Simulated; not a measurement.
# Band gap of Sb (honeycomb monolayer) from density functionals to GW

Wanted: a ladder of band gaps for Sb (honeycomb monolayer), cheapest first.

Program: an electronic-structure code. Level of theory: density functionals, hybrids and G0W0, plane waves, PAW. Results are calculated unless marked as measured.

**The experiments to reproduce.**

- Gap 2.21 eV: optical gap from PL emission peak; photoluminescence, 355 nm excitation; monolayer (antimonene on antimony oxide after hydrogen reduction) (“Ultrathin high-κ antimony oxide single crystals”, 2020, pmc:7237679).

### 1. The starting structure

The cell holds 2 atoms: 2 Sb. Cell: a = 4.081 Å, b = 4.081 Å, c = 26.500 Å, α = 90.0°, β = 90.0°, γ = 120.0°. Vacuum lies along c.

The structure was relaxed with PBE-D3(BJ). The runs that relaxed it are not among those shown. Spin-orbit coupling is left out unless a step names it. The Coulomb interaction is cut off across the vacuum.

### 2. PBE on the 6×6×1 mesh

The cheap functional maps the bands first; the places of the edges decide which points the dearer methods must see.

This step: DFT, PBE, plane waves, PAW; PAW set soft_1.

The input, input.yaml:

```yaml
crystal:
  lattice:
    - [4.0806411415, 0.0, 0.0]
    - [-2.0403205707, 3.5339388922, 0.0]
    - [0.0, 0.0, 26.5]
  atoms:
    - { symbol: Sb, position: [0.3333333333, 0.6666666667, 0.5309915314] }
    - { symbol: Sb, position: [0.6666666667, 0.3333333333, 0.4690084686] }
  periodic: [true, true, false]
kpoints:
  mp_grid: { grid: [6, 6, 1] }
  band_path:
    path:
      - [0, 0, 0]
      - [0.5, 0, 0]
      - [0.3333333333333, 0.3333333333333, 0]
      - [0, 0, 0]
    npoints: 10
hamiltonian:
  xc: pbe
  pseudopotentials: { kind: paw, paw: { folder: soft_1 } }
scf:
  occupations: { method: fermi_dirac, width: 0.02 }
  n_extra_bands: 4
output:
  eigenvalues: true
  write_density: true
  write_potential: true
  elf: true
  volumetric_format: npy
```

Command:

```bash
> dft run input.yaml --threads 4 --pin off --max-ram 17510MiB --backend cpu --events-out ev --progress --plain --runs-dir out
```

Numbers of over 12 decimals in the logs are rounded to 6 here.

Output:

```text
scf.n_extra_bands = 4 over 15 filled bands (N_el = 30.0): the run solves 19 bands
Engine: dft, aarch64-unknown-linux-gnu
Pseudopotentials: kind: paw
Pseudopotential: Sb, paw, valence charge 15, recommended cutoff 420 eV (normal), soft_1/Sb.paw
Functional definition: PBE
  parameter kappa = 0.804
  parameter beta = 0.066725
  exchange = pbe_x(kappa = kappa, mu = beta*pi^2/3)
  correlation = pbe_c(beta = beta)
Crystal: 2 atoms, lattice volume = 382.150 Å³
Basis set: ecut = 420 eV, 7421 PW (Γ)
Bands: 19, of which v1, the nominal top of the filled ones, is band 15 counted from 1 (14 counted from 0)
Symmetry: 12 space group operations
Space group: P-3m1 (ITA 164), of the structure as read, at distance tolerance 7.3e-5 Å
k-points: 7 of 36
Non-local potential: Sb, projectors of the file, l = 0: 2, l = 1: 2, l = 2: 2, l = 3: 1
PAW form: soft (Blöchl's): semilocal exchange-correlation on the pseudo side does not see the compensation charge
PAW one-centre angular grid: Sb, 590 points (default); XC on 64 Gauss nodes
Initial density: superposition of atomic densities (neutral atoms: chi_scale 0, normalization atom)
Initial wavefunctions: pseudopotential atomic-orbital guess
Functional: x = pbe(κ = 0.804, μ = 0.219515), c = pbe(β = 0.066725)
iter 1 solved again at ethr=8.28e-4 eV; its pass at ethr=3.10e-3 eV (dr2=2.48e-1 eV) is discarded
SCF iter   1: F=—  HF=-12969.002674 eV  |F-HF|=—  |Δ(HF+E_count)|=         —  Δρ=7.84e-3  dr2=2.49e-1  ethr=8.28e-4  ⟨swp⟩=1.9  Hψ=1233  notcnv=0
preconditioner: auto → Resta (q_TF=auto, 1.785 Å⁻¹)  ε∞=1.6  [insulator: Δε(μ)=1.318 eV  Ē_g=8.036 eV  σ=0.020 eV  W_gap=1.00  n_scr=20 (ndim 8)  ℏωp=6.0 eV  f_vac=0.763  D(μ)=0.00/eV (n_scr^D=0)  ε∞_Penn≈1.6  vacuum switching on, ρ_ref=4.7e-3 e/Å³]
SCF iter   2: F=—  HF=-12968.973093 eV  |F-HF|=—  |Δ(HF+E_count)|=   2.96e-2  Δρ=4.10e-3  dr2=5.75e-2  ethr=8.28e-4  ⟨swp⟩=3.1  Hψ=204  notcnv=0
SCF iter   3: F=—  HF=-12968.969993 eV  |F-HF|=—  |Δ(HF+E_count)|=   3.10e-3  Δρ=6.09e-4  dr2=1.14e-3  ethr=1.92e-4  ⟨swp⟩=5.0  Hψ=313  notcnv=0
SCF iter   4: F=—  HF=-12968.969789 eV  |F-HF|=—  |Δ(HF+E_count)|=   2.04e-4  Δρ=1.49e-4  dr2=6.10e-5  ethr=3.80e-6  ⟨swp⟩=3.7  Hψ=331  notcnv=0
SCF iter   5: F=—  HF=-12968.969839 eV  |F-HF|=—  |Δ(HF+E_count)|=   4.93e-5  Δρ=2.36e-5  dr2=1.83e-6  ethr=2.03e-7  ⟨swp⟩=3.7  Hψ=270  notcnv=0
SCF iter   6: F=-12968.969841 eV  HF=-12968.969841 eV  |F-HF|=3.84e-8  |Δ(HF+E_count)|=   2.59e-6  Δρ=5.18e-6  dr2=9.64e-8  ethr=3.33e-10  ⟨swp⟩=10.4  Hψ=631  notcnv=0
SCF 1 converged in 6 iterations: F = -12968.969841 eV  dr2 = 9.64e-8
[...]
NSCF: frozen V_eff on 31 k-points
WARN: The output density's exchange-correlation potential varies sharply where the density is thin. Do not read a vacuum level from v_tot or v_xc, or from such a field of the output density. On a cell that repeats whose density bears no net charge and no dipole along the vacuum's axis use v_es (v_loc + v_h of the components); under efield.dipole_correction with no amplitude use v_es + v_field, which holds any externa [...]
SCF converged after 6 iterations
Free energy (F): -12968.969841 eV
Harris-Foulkes:  -12968.969841 eV  (|F-HF|=3.84e-8)
Internal energy: -12968.969841 eV  (E = F + TS)
E sigma→0 (E₀):  -12968.969841 eV
Fermi energy:    -4.132638 eV
--- Per-component energies (eV) ---
  E_band       = -757.297609
  E_kinetic    = 324.328111
  E_local      = -34461.574344  (includes V_loc(G=0)·N_el)
  E_nonlocal   = 779.507853
  E_hartree    = 16747.283056
  E_xc         = -196.572183
  E_vxc        = -179.867042  (∫ρ·V_xc dr)
  E_paw        = -9087.316803  (= ΣΔE_a)
  E_vpaw       = -714.252958  (= ΣTr[D̂ρ^β])
  E_aug_tail   = 0.000275  (compensation charges beyond the density's cutoff)
  E_ewald      = 12925.374194
  E_smearing   = -0.000000  (= −TS)
  E_closure    = -0.000000  (closes the sum)
  Σ components = -12968.969841   (vs F -12968.969841, Δ=0.00e0)
--- Band table (eV; the first three rows and the last of 7) ---
  k-point 0: bands = [... 11 lower, -11.1536, -5.4732, -4.7320, -4.7320, -3.0820, -1.9376, -1.9376, -0.5346]
  k-point 1: bands = [... 11 lower, -11.1555, -6.5780, -5.3661, -5.2977, -2.9687, -1.4510 (-1.4510°), -1.4094, -0.1769]
  k-point 2: bands = [... 11 lower, -11.6841, -7.8666, -6.0448, -5.6632, -3.5113, -1.7025, -1.1745, 0.5636]
  k-point 6: bands = [... 11 lower, -13.2805, -8.3657, -6.6341, -6.6341, -3.3411, -1.1914, -1.1914, 1.8372]
  ° read free of the cell's end (the report's vacuum.weakly_bound_levels)
```

Wall time 2.2 s (4 threads of Arm Neoverse V1, shared host); peak memory 0.54 GiB.

Numbers from this step:

* filled bands: 15
* gap: 1.207 eV
* valence top at: Γ
* conduction bottom at: k = (0.300, 0.000, 0.000)
* least direct gap: 1.650 eV
* cell height: 26.50 Å
* thickness between outer atoms: 1.643 Å
* ionisation potential (top face): 4.732 eV
* electron affinity (top face): 3.525 eV

The gap is indirect, with the least direct gap 0.44 eV higher.

### 3. PBE+SOC on the 6×6×1 mesh

Spin-orbit coupling can split or shift the edges; a non-collinear run measures by how much.

This step: DFT, PBE with spin-orbit coupling, plane waves, PAW; PAW set soft_1.

input.yaml, the sections that differ from step 2:

```yaml
kpoints:
  mp_grid: { grid: [6, 6, 1] }
  band_path:
    path:
      - [0.0, 0.0, 0.0]
      - [0.5, 0.0, 0.0]
      - [0.3333333333, 0.3333333333, 0.0]
      - [0.3, 0.0, 0.0]
    npoints: 1
hamiltonian:
  xc: pbe
  pseudopotentials: { kind: paw_fr, paw: { folder: soft_1 } }
scf:
  occupations: { method: fermi_dirac, width: 0.02 }
  n_extra_bands: 8
magnetization:
  noncollinear: true
  spin_orbit: true
# crystal, output: as in step 2
```

Output:

```text
[...]
non-collinear run that drives no moment, with spin-orbit: no starting moment large enough to seed its density (crystal.atoms[].spin), no starting occupations that ask for one, no magnetisation constraint and no magnetic field, so the semilocal B_xc is pinned to zero
Crystal: 2 atoms, lattice volume = 382.150 Å³
Basis set: ecut = 420 eV, 7421 PW (Γ)
Bands: 38, of which v1, the nominal top of the filled ones, is band 30 counted from 1 (29 counted from 0)
Symmetry: 12 space group operations + 12 with time reversal
[...]
k-points: 7 of 36
Projection manifold: j_resolved (fully-relativistic pseudo-atomic orbitals)
[...]
SCF iter   1: F=—  HF=-12973.825697 eV  |F-HF|=—  |Δ(HF+E_count)|=         —  Δρ=7.79e-3  dr2=2.49e-1  dr2_m=0.00e0 (ungated)  ethr=8.27e-4  |M|=0.00e0 ∫|m|=0.00e0 μB  |m|>n=0.0e0 m-floor=0.0e0 τ_xc=0.0e0  β_m=0.30  ⟨swp⟩=2.3  Hψ=1169  notcnv=0
[...]
SCF converged after 7 iterations
Magnetization: |M| = 0.0000 μB,  M = (+0.0000, +0.0000, +0.0000) μB
Absolute magnetization: 0.0000 μB (∫|m|)
  site 0: m = (+0.0000, +0.0000, +0.0000) μB, |m| = 0.0000 μB  (R = 1.18 Å)
  site 1: m = (+0.0000, +0.0000, +0.0000) μB, |m| = 0.0000 μB  (R = 1.18 Å)
Free energy (F): -12973.792691 eV
[...]
Internal energy: -12973.792691 eV  (E = F + TS)
E sigma→0 (E₀):  -12973.792691 eV
Fermi energy:    -4.003040 eV
[...]
--- Band table (eV; the first three rows and the last of 7) ---
  k-point 0: bands = [... 26 lower, -4.8508, -4.8508, -4.4586, -4.4586, -3.1452, -3.1452, -2.1509, -2.1509, ... 4 higher]
  k-point 1: bands = [... 26 lower, -5.5247, -5.5247, -5.1209, -5.1209, -3.0019, -3.0019, -1.5327 (-1.5327°), -1.5327 (-1.5327°), ... 4 higher]
  k-point 2: bands = [... 26 lower, -6.1475, -6.1475, -5.5806, -5.5806, -3.5117, -3.5117, -1.7143, -1.7143, ... 4 higher]
  k-point 6: bands = [... 26 lower, -6.7301, -6.7301, -6.5507, -6.5507, -3.3413, -3.3413, -1.2705, -1.2705, ... 4 higher]
  ° read free of the cell's end (the report's vacuum.weakly_bound_levels)
```

The job ended after 8.8 s (4 threads; peak memory 1.3 GiB).

Numbers from this step:

```yaml
gap: 0.9325 eV
valence_top_at: Γ
conduction_bottom_at: k = (0.300, 0.000, 0.000)
least_direct_gap: 1.313 eV
cell_height: 26.50 Å
thickness_between_outer_atoms: 1.643 Å
ionisation_potential_top_face: 4.458 eV
electron_affinity_top_face: 3.526 eV
```

The gap stands −0.27 eV against PBE.

### 4. HSE06 on the 3×3×1 mesh

The screened hybrid is the usual rung above semilocal functionals: a quarter of exact exchange, cut off beyond a few ångström.

This step: DFT, HSE06, plane waves, PAW; PAW set soft_1.

The input, input.yaml:

```yaml
crystal:
  lattice:
    - [4.0806411415, 0.0, 0.0]
    - [-2.0403205707, 3.5339388922, 0.0]
    - [0.0, 0.0, 26.5]
  atoms:
    - { symbol: Sb, position: [0.3333333333, 0.6666666667, 0.5309915314] }
    - { symbol: Sb, position: [0.6666666667, 0.3333333333, 0.4690084686] }
  periodic: [true, true, false]
kpoints:
  mp_grid: { grid: [3, 3, 1] }
  band_path:
    path:
      - [0.0, 0.0, 0.0]
      - [0.5, 0.0, 0.0]
      - [0.3333333333, 0.3333333333, 0.0]
      - [0.3, 0.0, 0.0]
    npoints: 1
hamiltonian:
  xc: hse06
  pseudopotentials: { kind: paw, paw: { folder: soft_1 } }
scf:
  occupations: { method: fixed }
  n_extra_bands: 4
output:
  eigenvalues: true
```

Output:

```text
[...]
davidson cushion auto → on  (no smearing: the cushion is to keep the highest requested band from converging to the state above it; pin scf.eigensolver.cushion to override)
Crystal: 2 atoms, lattice volume = 382.150 Å³
Basis set: ecut = 420 eV, 7421 PW (Γ)
Bands: 19, of which v1, the nominal top of the filled ones, is band 15 counted from 1 (14 counted from 0)
[... 1 set-up line as in the run before ...]
[...]
k-points: 3 of 9
[...]
Internal energy: -12977.104912 eV  (E = F + TS)
E sigma→0 (E₀):  -12977.104912 eV
Fermi energy:    -4.989998 eV
[...]
--- Band table (eV) ---
  k-point 0: bands = [... 11 lower, -11.9104, -5.7099, -4.9900, -4.9900, -2.5934, -1.5194, -1.5194, -0.3855]
  k-point 1: bands = [... 11 lower, -12.4772, -8.3721, -6.4146, -5.9466, -3.1919, -1.2811, -0.6948, 0.7506]
  k-point 2: bands = [... 11 lower, -14.2807, -8.9008, -7.0322, -7.0322, -3.0385, -0.7339, -0.7339, 2.1661]
  the weakly bound empty levels are not read free of the cell's end (exact_exchange)
[key lines of the parts left out:]
Free energy (F): -12977.104912 eV
```

Wall time 20 s (4 threads); peak memory 0.83 GiB; 70 s of CPU time.

This step gave:

| Item | Value |
| --- | --- |
| gap | 1.790 eV |
| valence top at | Γ |
| conduction bottom at | k = (0.300, 0.000, 0.000) |
| least direct gap | 2.397 eV |
| ionisation potential (top face) | 4.990 eV |
| electron affinity (top face) | 3.200 eV |

The gap stands +0.58 eV against PBE.

### 5. G0W0@PBE, 3×3×1 mesh, 454 empty bands, screening to 65 eV, PAW set soft_1 files

Now the one-shot GW correction: screening in the RPA, then the self-energy of the levels asked for. This step takes PAW set soft_1 files.

This step: G0W0 on PBE, plane waves, PAW; PAW set soft_1.

The input, input.yaml:

```yaml
crystal:
  lattice:
    - [4.0806411415, 0.0, 0.0]
    - [-2.0403205707, 3.5339388922, 0.0]
    - [0.0, 0.0, 26.5]
  atoms:
    - { symbol: Sb, position: [0.3333333333, 0.6666666667, 0.5309915314] }
    - { symbol: Sb, position: [0.6666666667, 0.3333333333, 0.4690084686] }
  periodic: [true, true, false]
kpoints:
  mp_grid: { grid: [3, 3, 1] }
hamiltonian:
  xc: pbe
  pseudopotentials: { kind: paw, paw: { folder: soft_1 } }
scf:
  occupations: { method: fixed }
  convergence: { dr2_threshold: 1.0e-10 }
gw:
  n_empty_bands: 454
  ecut_chi: 65.0
  qp_bands: [v2, c2]
  qp_kpoints: band_edges
  screening: { model: contour_deformation }
```

Output:

```text
[...]
Crystal: 2 atoms, lattice volume = 382.150 Å³
Basis set: ecut = 420 eV, 7421 PW (Γ)
Bands: 19, of which v1, the nominal top of the filled ones, is band 15 counted from 1 (14 counted from 0)
[... 1 set-up line as in the run before ...]
[...]
k-points: 3 of 9
[...]
1    16     -3.3357    -7.1353    -3.3483   -10.5995  0.7172    -3.2193    -3.2198  root
     1    17     -1.5353    -6.6288    -3.8549   -10.5887  0.6725    -1.4299    -1.4303  root
     2    14     -6.4575   -14.2175     1.7822   -12.0977  0.6715    -6.8036    -6.7951  root
     2    15     -6.4575   -14.2175     1.7822   -12.0977  0.6715    -6.8036    -6.7951  root
     2    16     -3.1580    -6.7603    -3.2835   -10.1250  0.7124    -3.0765    -3.0768  root
     2    17     -1.0369    -7.0494    -3.7343   -11.0136  0.9985    -0.7679    -0.8070  root ?
[key lines of the parts left out:]
SCF converged after 9 iterations
Free energy (F): -12968.582429 eV
Fermi energy:    -4.529139 eV
```

Run time: 29 s. Hardware: 4 threads; peak memory 2.1 GiB.

This step gave:

| Quantity | Value |
| --- | --- |
| bands summed | 469 |
| plane waves in the screening matrix | 461 |
| G0W0 gap on the mesh | 1.586 eV |
| k of the valence top | 0, 0, 0 |
| k of the conduction bottom | 0, 0.3333, 0 |
| starting gap on the mesh | 1.193 eV |
| least direct G0W0 gap on the computed points | 2.219 eV |

The gap on the mesh goes from 1.19 eV to 1.59 eV, a correction of +0.39 eV. Between the two edge states, bare exchange in place of the xc potential would open the gap by 5.01 eV, and correlation takes back 4.62 eV.

### 6. Gap and cost by level

Times are wall times on 4 threads of Arm Neoverse V1, shared host, good to a factor of about two. G0W0 rows are gaps on the mesh, lowered by the amount that the mesh misses the start's edges, a rough step that assumes the same correction there, and left as they are where G0W0 moved an edge. Each GW time includes its own self-consistent start, and the row with a band path holds that path's cost.

| level | mesh | empty bands, cutoff | gap (eV) | least direct gap (eV) | time |
| --- | --- | --- | --- | --- | --- |
| PBE | 6×6×1 | - | 1.21 | 1.65 | 2.2 s |
| PBE+SOC | 6×6×1 | - | 0.93 | 1.31 | 8.8 s |
| HSE06 | 3×3×1 | - | 1.79 | 2.40 | 20 s |
| G0W0@PBE | 3×3×1 | 454, 65 eV | 1.59 | - | 29 s |

### 7. Summary of results

```json
{"PBE": "1.21 eV", "PBE+SOC": "0.93 eV", "HSE06": "1.79 eV", "G0W0@PBE": "1.59 eV (469 bands)", "how G0W0 is read": "gap on the mesh, lowered by the amount that the mesh misses the start's edges, a rough step that assumes the same correction there", "known limits": "not at the basis limit; coarse mesh for a sheet; no spin-orbit coupling"}
```

**Reading.** The lowest rung within 0.25 eV of G0W0@PBE is HSE06 (1.79 eV). Of the functionals, HSE06 lies nearest G0W0@PBE (+0.20 eV). Spin-orbit coupling changes the PBE gap by −0.27 eV; only rows marked SOC hold it. Against experiment, by G0W0@PBE: the direct gap of 2.22 eV lies +0.01 eV from the measured 2.21 eV (exciton, 2020). An exciton line or allowed optical edge lies below the quasiparticle gap by the binding energy; a forbidden edge can push the onset above it. The computed sheet is free-standing; a substrate or cover screens it further and lowers both gap and binding, while the exciton line moves little. The calculation has static nuclei and no excitons; a measured gap holds zero-point and thermal motion, which mostly lowers it. Bands and cutoff are finite, so the gap is not at the basis limit. The miss can reach some tenths of an eV and take either sign; the mesh is an error of its own. The mesh in the plane is coarse for a sheet; gap and any exciton binding can still move on denser ones.

[Paths, hosts, dates, memory and timing lines, banners, echoed tables and standing remarks are left out of the program output.]

[Logs are printed without paths, hosts, clocks, repeated set-up lines and the standing remarks that a program may print on its own settings, such as how far it seeks lower states.]

[Runs of the session that timed out or met a known fault of the program may be left out.]

[Cells called generated may have been cut or substituted from an entry of the Crystallography Open Database or the Materials Project.]

[Hosts, paths, dates, database ids (printed as entryN), source tags and the programs' standing remarks are cut or masked in the printed files.]
